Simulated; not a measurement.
# Preparing ZnO (P6_3mc) as a host crystal, part 3 of 5

Aim: the runs on the perfect crystal ZnO (P6_3mc) that a defect calculation needs first.

Plane-wave PAW DFT, HSE06; relaxation of the host's cell and atoms (the session's first sound run).

So far. Step 3 (Dielectric tensors of the host): The principal values of the electronic dielectric tensor are 5.35, 5.35 and 5.38. The principal values of the static dielectric tensor are 10.39, 10.39 and 11.40.

### Step 4. Defect free supercell relaxed in its symmetry

This cell, the one that will hold the defects, is built from the relaxed host. Its coarser k-points can move the atoms a little, so it is relaxed from the symmetric sites, as the reference for the test of stability.

This step: plane-wave PAW DFT, PBEsol; relaxation of the defect-free supercell in its symmetry.

System of this step: ZnO (P6_3mc). The cell holds 128 atoms: 64 Zn and 64 O. Its edges and angles: a = 15.357 Å, b = 15.357 Å, c = 12.301 Å, α = 125.3°, β = 125.3°, γ = 94.3°.

Input file pristine.symmetric/input.yaml:

```yaml
crystal:
  lattice:
    - [-9.7501266201, 5.6292382288, 10.4437671849]
    - [9.7501266201, -5.6292382288, 10.4437671849]
    - [3.2500422067, 5.6292382288, -10.4437671849]
  atoms:
    - { symbol: Zn, position: [0.2083065124, 0.0416398456, 0.0] }
    - { symbol: Zn, position: [0.2083065124, 0.2916398456, 0.25] }
    - { symbol: Zn, position: [0.4583065124, 0.0416398456, 0.25] }
    - { symbol: Zn, position: [0.4583065124, 0.2916398456, 0.0] }
    - { symbol: Zn, position: [0.1666398456, 0.0833065124, 0.25] }
    - { symbol: Zn, position: [0.1666398456, 0.3333065123, 0.0] }
    - { symbol: Zn, position: [0.4166398456, 0.0833065124, 0.0] }
    - { symbol: Zn, position: [0.4166398456, 0.3333065123, 0.25] }
    - { symbol: O, position: [0.0534376544, 0.1367709876, 0.25] }
    - { symbol: O, position: [0.0534376544, 0.3867709876, 0.0] }
    - { symbol: O, position: [0.3034376543, 0.1367709876, 0.0] }
    - { symbol: O, position: [0.3034376543, 0.3867709876, 0.25] }
    - { symbol: O, position: [0.0117709876, 0.1784376544, 0.0] }
    - { symbol: O, position: [0.0117709876, 0.4284376543, 0.25] }
    - { symbol: O, position: [0.2617709876, 0.1784376544, 0.25] }
    - { symbol: O, position: [0.2617709876, 0.4284376543, 0.0] }
    - { symbol: Zn, position: [0.2083065124, 0.0416398456, 0.5] }
    - { symbol: Zn, position: [0.2083065124, 0.2916398456, 0.75] }
    - { symbol: Zn, position: [0.4583065124, 0.0416398456, 0.75] }
    - { symbol: Zn, position: [0.4583065124, 0.2916398456, 0.5] }
    - { symbol: Zn, position: [0.1666398456, 0.0833065124, 0.75] }
    - { symbol: Zn, position: [0.1666398456, 0.3333065123, 0.5] }
    - { symbol: Zn, position: [0.4166398456, 0.0833065124, 0.5] }
    - { symbol: Zn, position: [0.4166398456, 0.3333065123, 0.75] }
    - { symbol: O, position: [0.0534376544, 0.1367709876, 0.75] }
    - { symbol: O, position: [0.0534376544, 0.3867709876, 0.5] }
    - { symbol: O, position: [0.3034376543, 0.1367709876, 0.5] }
    - { symbol: O, position: [0.3034376543, 0.3867709876, 0.75] }
    - { symbol: O, position: [0.0117709876, 0.1784376544, 0.5] }
    - { symbol: O, position: [0.0117709876, 0.4284376543, 0.75] }
[... 92 atom lines left out ...]
    - { symbol: O, position: [0.8034376543, 0.6367709877, 0.5] }
    - { symbol: O, position: [0.8034376543, 0.8867709876, 0.75] }
    - { symbol: O, position: [0.5117709876, 0.6784376544, 0.5] }
    - { symbol: O, position: [0.5117709876, 0.9284376544, 0.75] }
    - { symbol: O, position: [0.7617709877, 0.6784376544, 0.75] }
    - { symbol: O, position: [0.7617709877, 0.9284376544, 0.5] }
basis:
  ecutwfc: 420
  xc_grid: 2
hamiltonian:
  xc: pbesol
kpoints:
  mp_grid: { grid: [1, 1, 1] }
scf:
  occupations: { method: fermi_dirac, width: 0.01 }
  max_iter: 100
  lower_state_search: "off"
output:
  forces: true
relax:
  f_tol: 0.015
  max_steps: 60
  escape_saddle: false
checkpoint:
  write: "../pristine.symmetric.run"
  compress: false
  write_wavefunctions: false
  write_every: 100000
```

Command:

```sh
$ dft run input.yaml --threads 10 --pin off --max-ram 65945MiB --backend cuda --events-out ev --progress --plain --runs-dir out
```

Numbers of over 12 decimals in the logs are rounded to 6 here.

What it wrote:

```text
[...]
device memory: the entry about to start is reckoned to put 5.2 GiB on a device that reports 78.6 GiB free
GPU FFT provider: cuFFT
GPU libraries: cuBLAS 13.8.2, cuFFT 12.4.0, cuSOLVER 12.3.4
Crystal: 128 atoms, lattice volume = 1528.572 Å³
Basis set: ecut = 420 eV, 29931 PW (Γ), exchange–correlation on 216×216×180 points (8 copies of the dense FFT grid, shifted against one another)
Bands: 704, of which v1, the nominal top of the filled ones, is band 576 counted from 1 (575 counted from 0)
Symmetry: 128 space group operations
[...]
k-points: 1
[...]
GPU buffer pool allocated for 1049760 grid points (all kernels)
GPU transforms: local potential and band sums: pruned to the plane-wave sphere, on 108×108×81
[...]
SCF iter   1: F=—  HF=-245895.661030 eV  |F-HF|=—  |Δ(HF+E_count)|=         —  Δρ=1.47e-2  dr2=2.58e0  ethr=1.77e-3  ⟨swp⟩=5.0  Hψ=2785  notcnv=0  defer=20
[...]
SCF iter   7: F=-245894.973616 eV  HF=-245894.973615 eV  |F-HF|=1.39e-6  |Δ(HF+E_count)|=   1.29e-5  Δρ=8.13e-6  dr2=1.05e-6  ethr=4.88e-10  ⟨swp⟩=4.0  Hψ=2429  notcnv=0
SCF 1 converged in 7 iterations: F = -245894.973616 eV  dr2 = 1.05e-6
[...]
relax step   1: F+E_penalty+E_count = -245894.97361636 eV  Δ(F+E_penalty+E_count) = +0.000e0 eV  max|allowed force component| = 1.164e-2 eV/Å  Δτ_max = 0.0000 Å  (7 SCF iters, dr2 threshold 5.63e-6 eV, accepted)
[...]
SCF iter   3: F=-245894.973617 eV  HF=-245894.973617 eV  |F-HF|=7.39e-9  |Δ(HF+E_count)|=   7.11e-7  Δρ=2.02e-6  dr2=5.01e-8  ethr=8.68e-12  ⟨swp⟩=2.0  Hψ=2331  notcnv=0
SCF 2 converged in 3 iterations: F = -245894.973617 eV  dr2 = 5.01e-8
relax step   2: F+E_penalty+E_count = -245894.97361673 eV  Δ(F+E_penalty+E_count) = -3.680e-7 eV  max|allowed force component| = 1.164e-2 eV/Å  Δτ_max = 0.0000 Å  (3 SCF iters, accepted)
SCF converged after 3 iterations
Free energy (F): -245894.973617 eV
[...]
Internal energy: -245894.973617 eV  (E = F + TS)
E sigma→0 (E₀):  -245894.973617 eV
Fermi energy:    7.376545 eV
[...]
--- Forces (eV/Å), atoms counted from 1 ---
  atom   1  Zn    -0.00091982     0.00053106     0.01164282
  atom   2  Zn    -0.00091982     0.00053106     0.01164282
  atom   3  Zn    -0.00091982     0.00053106     0.01164282
  atom   4  Zn    -0.00091982     0.00053106     0.01164282
  atom   5  Zn     0.00091982    -0.00053106     0.01164282
  atom   6  Zn     0.00091982    -0.00053106     0.01164282
  atom   7  Zn     0.00091982    -0.00053106     0.01164282
  atom   8  Zn     0.00091982    -0.00053106     0.01164282
  atom   9  O     -0.00763691     0.00440917    -0.01164042
  atom  10  O     -0.00763691     0.00440917    -0.01164042
  atom  11  O     -0.00763691     0.00440917    -0.01164042
  atom  12  O     -0.00763691     0.00440917    -0.01164042
  atom  13  O      0.00763691    -0.00440917    -0.01164042
  atom  14  O      0.00763691    -0.00440917    -0.01164042
  atom  15  O      0.00763691    -0.00440917    -0.01164042
  atom  16  O      0.00763691    -0.00440917    -0.01164042
  atom  17  Zn    -0.00091982     0.00053106     0.01164282
  atom  18  Zn    -0.00091982     0.00053106     0.01164282
  atom  19  Zn    -0.00091982     0.00053106     0.01164282
  atom  20  Zn    -0.00091982     0.00053106     0.01164282
  atom  21  Zn     0.00091982    -0.00053106     0.01164282
  atom  22  Zn     0.00091982    -0.00053106     0.01164282
  atom  23  Zn     0.00091982    -0.00053106     0.01164282
  atom  24  Zn     0.00091982    -0.00053106     0.01164282
  atom  25  O     -0.00763691     0.00440917    -0.01164042
  atom  26  O     -0.00763691     0.00440917    -0.01164042
  atom  27  O     -0.00763691     0.00440917    -0.01164042
  atom  28  O     -0.00763691     0.00440917    -0.01164042
  atom  29  O      0.00763691    -0.00440917    -0.01164042
  atom  30  O      0.00763691    -0.00440917    -0.01164042
  atom  31  O      0.00763691    -0.00440917    -0.01164042
  atom  32  O      0.00763691    -0.00440917    -0.01164042
  atom  33  Zn    -0.00091982     0.00053106     0.01164282
  atom  34  Zn    -0.00091982     0.00053106     0.01164282
  atom  35  Zn    -0.00091982     0.00053106     0.01164282
  atom  36  Zn    -0.00091982     0.00053106     0.01164282
  atom  37  Zn     0.00091982    -0.00053106     0.01164282
  atom  38  Zn     0.00091982    -0.00053106     0.01164282
  atom  39  Zn     0.00091982    -0.00053106     0.01164282
  atom  40  Zn     0.00091982    -0.00053106     0.01164282
[...]
atom 117  Zn     0.00091982    -0.00053106     0.01164282
  atom 118  Zn     0.00091982    -0.00053106     0.01164282
  atom 119  Zn     0.00091982    -0.00053106     0.01164282
  atom 120  Zn     0.00091982    -0.00053106     0.01164282
  atom 121  O     -0.00763691     0.00440917    -0.01164042
  atom 122  O     -0.00763691     0.00440917    -0.01164042
  atom 123  O     -0.00763691     0.00440917    -0.01164042
  atom 124  O     -0.00763691     0.00440917    -0.01164042
  atom 125  O      0.00763691    -0.00440917    -0.01164042
  atom 126  O      0.00763691    -0.00440917    -0.01164042
  atom 127  O      0.00763691    -0.00440917    -0.01164042
  atom 128  O      0.00763691    -0.00440917    -0.01164042
  max |Σ_I F_I| component: 1.53e-4 eV/Å
--- Relaxed structure (2 steps of the walk, 2 accepted, 0 SCFs on fresh bases) ---
  F+E_penalty+E_count = -245894.97361673 eV   max|allowed force component| = 1.164e-2 eV/Å
  atoms:
    - { symbol: Zn, position: [0.208307, 0.041640, 0.0] }
    - { symbol: Zn, position: [0.208307, 0.291640, 0.250000] }
    - { symbol: Zn, position: [0.458307, 0.041640, 0.25] }
    - { symbol: Zn, position: [0.458307, 0.291640, 0.0] }
    - { symbol: Zn, position: [0.1666398456, 0.083307, 0.250000] }
    - { symbol: Zn, position: [0.166640, 0.333307, -2.7755575615628914e-17] }
    - { symbol: Zn, position: [0.416640, 0.083307, 5.551115123125783e-17] }
    - { symbol: Zn, position: [0.416640, 0.333307, 0.250000] }
    - { symbol: O, position: [0.053438, 0.136771, 0.250000] }
    - { symbol: O, position: [0.053438, 0.386771, -5.551115123125783e-17] }
    - { symbol: O, position: [0.303438, 0.136771, 2.7755575615628914e-17] }
    - { symbol: O, position: [0.303438, 0.386771, 0.250000] }
    - { symbol: O, position: [0.011771, 0.178438, 0.0] }
    - { symbol: O, position: [0.011771, 0.428438, 0.25] }
    - { symbol: O, position: [0.261771, 0.178438, 0.250000] }
    - { symbol: O, position: [0.261771, 0.428438, 0.0] }
    - { symbol: Zn, position: [0.208307, 0.041640, 0.500000] }
    - { symbol: Zn, position: [0.208307, 0.291640, 0.750000] }
    - { symbol: Zn, position: [0.458307, 0.041640, 0.750000] }
    - { symbol: Zn, position: [0.458307, 0.291640, 0.500000] }
    - { symbol: Zn, position: [0.166640, 0.083307, 0.750000] }
    - { symbol: Zn, position: [0.166640, 0.333307, 0.500000] }
    - { symbol: Zn, position: [0.416640, 0.083307, 0.500000] }
    - { symbol: Zn, position: [0.416640, 0.333307, 0.750000] }
    - { symbol: O, position: [0.053438, 0.136771, 0.750000] }
    - { symbol: O, position: [0.053438, 0.386771, 0.500000] }
    - { symbol: O, position: [0.303438, 0.136771, 0.500000] }
    - { symbol: O, position: [0.303438, 0.386771, 0.750000] }
    - { symbol: O, position: [0.011771, 0.178438, 0.500000] }
    - { symbol: O, position: [0.011771, 0.428438, 0.750000] }
    - { symbol: O, position: [0.261771, 0.178438, 0.750000] }
    - { symbol: O, position: [0.261771, 0.428438, 0.500000] }
    - { symbol: Zn, position: [0.208307, 0.541640, -5.551115123125783e-17] }
    - { symbol: Zn, position: [0.208307, 0.791640, 0.250000] }
    - { symbol: Zn, position: [0.458307, 0.541640, 0.250000] }
    - { symbol: Zn, position: [0.458307, 0.791640, 0.0] }
    - { symbol: Zn, position: [0.166640, 0.583307, 0.250000] }
    - { symbol: Zn, position: [0.166640, 0.833307, -1.1102230246251565e-16] }
    - { symbol: Zn, position: [0.416640, 0.583307, 0.0] }
    - { symbol: Zn, position: [0.416640, 0.833307, 0.250000] }
    - { symbol: O, position: [0.053438, 0.636771, 0.250000] }
    - { symbol: O, position: [0.053438, 0.886771, 0.0] }
    - { symbol: O, position: [0.303438, 0.636771, 0.0] }
    - { symbol: O, position: [0.303438, 0.886771, 0.250000] }
    - { symbol: O, position: [0.011771, 0.678438, 0.0] }
    - { symbol: O, position: [0.011771, 0.928438, 0.25] }
    - { symbol: O, position: [0.261771, 0.678438, 0.25] }
    - { symbol: O, position: [0.261771, 0.928438, 0.0] }
    - { symbol: Zn, position: [0.208307, 0.541640, 0.500000] }
    - { symbol: Zn, position: [0.208307, 0.791640, 0.75] }
    - { symbol: Zn, position: [0.458307, 0.541640, 0.750000] }
    - { symbol: Zn, position: [0.458307, 0.791640, 0.500000] }
    - { symbol: Zn, position: [0.1666398456, 0.583307, 0.750000] }
    - { symbol: Zn, position: [0.166640, 0.833307, 0.500000] }
    - { symbol: Zn, position: [0.416640, 0.583307, 0.500000] }
    - { symbol: Zn, position: [0.4166398456, 0.833307, 0.750000] }
    - { symbol: O, position: [0.053438, 0.636771, 0.750000] }
    - { symbol: O, position: [0.053438, 0.886771, 0.500000] }
    - { symbol: O, position: [0.303438, 0.636771, 0.500000] }
    - { symbol: O, position: [0.303438, 0.886771, 0.75] }
    - { symbol: O, position: [0.011771, 0.678438, 0.5] }
    - { symbol: O, position: [0.011771, 0.928438, 0.750000] }
    - { symbol: O, position: [0.261771, 0.678438, 0.750000] }
    - { symbol: O, position: [0.261771, 0.928438, 0.5] }
    - { symbol: Zn, position: [0.708307, 0.0416398456, 0.0] }
    - { symbol: Zn, position: [0.708307, 0.291640, 0.250000] }
    - { symbol: Zn, position: [0.958307, 0.0416398456, 0.25] }
    - { symbol: Zn, position: [0.958307, 0.291640, 0.0] }
    - { symbol: Zn, position: [0.666640, 0.083307, 0.250000] }
    - { symbol: Zn, position: [0.666640, 0.333307, 5.551115123125783e-17] }
    - { symbol: Zn, position: [0.916640, 0.083307, 1.1102230246251565e-16] }
    - { symbol: Zn, position: [0.916640, 0.333307, 0.250000] }
    - { symbol: O, position: [0.553438, 0.136771, 0.250000] }
    - { symbol: O, position: [0.553438, 0.386771, 0.0] }
    - { symbol: O, position: [0.803438, 0.136771, 0.0] }
    - { symbol: O, position: [0.803438, 0.386771, 0.250000] }
    - { symbol: O, position: [0.511771, 0.178438, 2.7755575615628914e-17] }
    - { symbol: O, position: [0.511771, 0.428438, 0.250000] }
    - { symbol: O, position: [0.761771, 0.178438, 0.250000] }
    - { symbol: O, position: [0.761771, 0.428438, 8.326672684688674e-17] }
[...]
- { symbol: Zn, position: [0.666640, 0.583307, 0.250000] }
    - { symbol: Zn, position: [0.666640, 0.833307, -5.551115123125783e-17] }
    - { symbol: Zn, position: [0.916640, 0.583307, 5.551115123125783e-17] }
    - { symbol: Zn, position: [0.916640, 0.833307, 0.250000] }
[...]
- { symbol: O, position: [0.511771, 0.678438, -2.7755575615628914e-17] }
    - { symbol: O, position: [0.511771, 0.928438, 0.250000] }
    - { symbol: O, position: [0.761771, 0.678438, 0.25] }
    - { symbol: O, position: [0.761771, 0.928438, 8.326672684688674e-17] }
    - { symbol: Zn, position: [0.708307, 0.541640, 0.500000] }
    - { symbol: Zn, position: [0.708307, 0.791640, 0.750000] }
    - { symbol: Zn, position: [0.958307, 0.541640, 0.750000] }
    - { symbol: Zn, position: [0.958307, 0.791640, 0.500000] }
    - { symbol: Zn, position: [0.6666398456, 0.583307, 0.750000] }
    - { symbol: Zn, position: [0.666640, 0.833307, 0.500000] }
    - { symbol: Zn, position: [0.916640, 0.583307, 0.5] }
    - { symbol: Zn, position: [0.916640, 0.833307, 0.750000] }
    - { symbol: O, position: [0.553438, 0.636771, 0.750000] }
    - { symbol: O, position: [0.553438, 0.886771, 0.500000] }
    - { symbol: O, position: [0.803438, 0.636771, 0.5] }
    - { symbol: O, position: [0.803438, 0.886771, 0.75] }
    - { symbol: O, position: [0.511771, 0.678438, 0.500000] }
    - { symbol: O, position: [0.511771, 0.928438, 0.750000] }
    - { symbol: O, position: [0.761771, 0.678438, 0.750000] }
    - { symbol: O, position: [0.761771, 0.928438, 0.5] }
```

The job ended after 2.7 s (1 × NVIDIA H100 80GB HBM3 with 10 threads of AMD EPYC 7R13 (Zen 3), shared host; peak memory 1.3 GiB).

No atom moved by 0.005 Å in the relaxation.

[end of part 3 of 5]

[Logs are printed without paths, hosts, clocks, repeated set-up lines and the standing remarks that a program may print on its own settings, such as how far it seeks lower states.]

[Hosts, paths, dates, database ids (printed as entryN), source tags and the programs' standing remarks are cut or masked in the printed files.]

[Runs of the host that timed out are not shown.]

[For some hosts the program warned that the k-mesh of the response run may be too coarse for force constants and the static dielectric constant; such warnings are not always shown.]

[The program warned that the k-mesh of a response run behind this text may be too coarse: force constants, and the static dielectric constant and all else formed from them, are not shown converged.]
